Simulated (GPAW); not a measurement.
**CsH (Fm-3m): changed settings of a GW run in GPAW**

What do changed inputs do to GW on CsH (Fm-3m)?

Main program and level: GPAW 26.7.0; LDA and many-body steps on it, plane waves.

Most raw output is cut from this account.

The database entry behind the starting cell differs from later determinations by our own check (0.1 to 0.3 % short, probably kX units), so it need not match the best structure at ambient conditions.

## (1) Set-up

Symmetry: Fm-3m, No. 225, cubic system. Conventional cell: a = 6.376 Å, b = 6.376 Å, c = 6.376 Å, α = 90.00°, β = 90.00°, γ = 90.00°. Cs has 6 H at 3.19 Å nearest. Nearest to H lie 6 Cs at 3.19 Å. Farther neighbours are not listed.

As a file:

```xyz
2
Lattice="0.0000 3.1880 3.1880 3.1880 0.0000 3.1880 3.1880 3.1880 0.0000" Properties=species:S:1:pos:R:3 pbc="T T T"
Cs    0.0000    0.0000    0.0000
H     3.1880    3.1880    3.1880
```

The cell and positions come from the Crystallography Open Database and are kept as given unless a step says otherwise. Spin-orbit coupling is left out unless a step names it.

## (2) Base

This step: GPAW 26.7.0; G0W0 on LDA, plane waves, PAW.

Now the one-shot GW correction: screening in the RPA, then the self-energy of the levels asked for.

Input file run.py:

```python
import json
import numpy as np
from gpaw.mpi import world
from gpaw.response.g0w0 import G0W0

gw = G0W0('full.gpw',
    filename='gw',
    kpts=[0, 7],
    bands=(3, 7),
    ecut=60,
    nbands=68,
    integrate_gamma='WS',
    ppa=True)
gw.calculate()
res = {mode: {k: v for k, v in r.items() if k != 'sigma_eskwn'}
       for mode, r in gw.all_results.items()}

if world.rank == 0:
    with open('result.json', 'w') as f:
        json.dump(res, f, default=lambda x: x.tolist())
```

Command:

```sh
$ mpirun -n 4 gpaw python run.py
```

It took 16 s on 4 MPI ranks of Arm Neoverse V2, shared host; peak memory 1 GiB.

This step gave:

| Item | Value |
| --- | --- |
| G0W0 gap on the points computed | 4.068 eV |
| least direct G0W0 gap on the computed points | 4.068 eV |
| Z at the valence top | 0.7966 |
| Z at the conduction bottom | 0.8462 |
| starting gap on the mesh | 1.945 eV |
| k of the valence top | 0.5, 0.5, 0.5 |
| k of the conduction bottom | 0.5, 0.5, 0.5 |

The gap on the mesh goes from 1.95 eV to 4.07 eV, a correction of +2.12 eV.

## (3) Low response cutoff

run.py, as its differences from that of step 2:

```diff
@@ -9,4 +9,4 @@
     bands=(3, 7),
-    ecut=60,
-    nbands=68,
+    ecut=30,
+    nbands=105,
     integrate_gamma='WS',
```

Command:

```sh
$ mpirun -n 4 gpaw python run.py
```

Elapsed: 20 s, on 4 MPI ranks; peak memory 1.1 GiB; 81 s of CPU time.

This step gave:

| Item | Value |
| --- | --- |
| G0W0 gap on the points computed | 3.860 eV |
| least direct G0W0 gap on the computed points | 3.860 eV |
| Z at the valence top | 0.8105 |
| Z at the conduction bottom | 0.8449 |
| starting gap on the mesh | 1.945 eV |
| k of the valence top | 0.5, 0.5, 0.5 |
| k of the conduction bottom | 0.5, 0.5, 0.5 |

## (4) Unknown kernel

This step: G0W0 with a vertex from the B3LYP kernel on LDA, plane waves, PAW.

run.py, as its differences from that of step 3:

```diff
@@ -9,6 +9,7 @@
     bands=(3, 7),
-    ecut=30,
+    ecut=80,
     nbands=105,
     integrate_gamma='WS',
-    ppa=True)
+    ppa=True,
+    xc='B3LYP')
 gw.calculate()
```

Command:

```sh
$ mpirun -n 4 gpaw python run.py
```

Wall time 12 s (4 MPI ranks); peak memory 0.56 GiB.

The run stopped with an error after 12 s.

The program's words: AttributeError: 'XCFlags' object has no attribute 'xc'

The fault put into this input: unknown kernel.

## (5) Side by side

Times are wall times on 4 MPI ranks of Arm Neoverse V2, shared host, good to a factor of about two.

| run | mesh | bands | screening cutoff (eV) | DFT gap (eV) | gap on the mesh (eV) | direct (eV) | time |
| --- | --- | --- | --- | --- | --- | --- | --- |
| base | 4×4×4 | 68 | 60 | 1.945 | 4.068 | 4.068 | 16 s |
| low response cutoff | 4×4×4 | 105 | 30 | 1.945 | 3.860 | 3.860 | 20 s |

## (6) Summary of results

```json
{
 "base": "4.068 eV",
 "low response cutoff": "3.860 eV",
 "known limits": "not at the basis limit; no spin-orbit coupling"
}
```

Low response cutoff: −0.208 eV against base (keys changed: ecut_chi and nbands; the shift is their joint effect). Bands and cutoff are finite, so the gap is not at the basis limit. The miss can reach some tenths of an eV and take either sign; the mesh is an error of its own. These stock PAW sets were not made for GW. In the G0W0 runs levels were corrected at 2 k points alone, so a gap called «on the mesh» is the least over those, and an edge elsewhere would be missed. The many-body steps are scalar-relativistic: spin-orbit coupling is not in them.

[Paths, hosts, dates, memory and timing lines, banners, echoed tables and standing remarks are left out of the program output.]

[Logs are printed without paths, hosts, clocks, repeated set-up lines and the standing remarks that a program may print on its own settings, such as how far it seeks lower states.]

[Runs of the session that timed out or met a known fault of the program may be left out.]

[Hosts, paths, dates, database ids (printed as entryN), source tags and the programs' standing remarks are cut or masked in the printed files.]
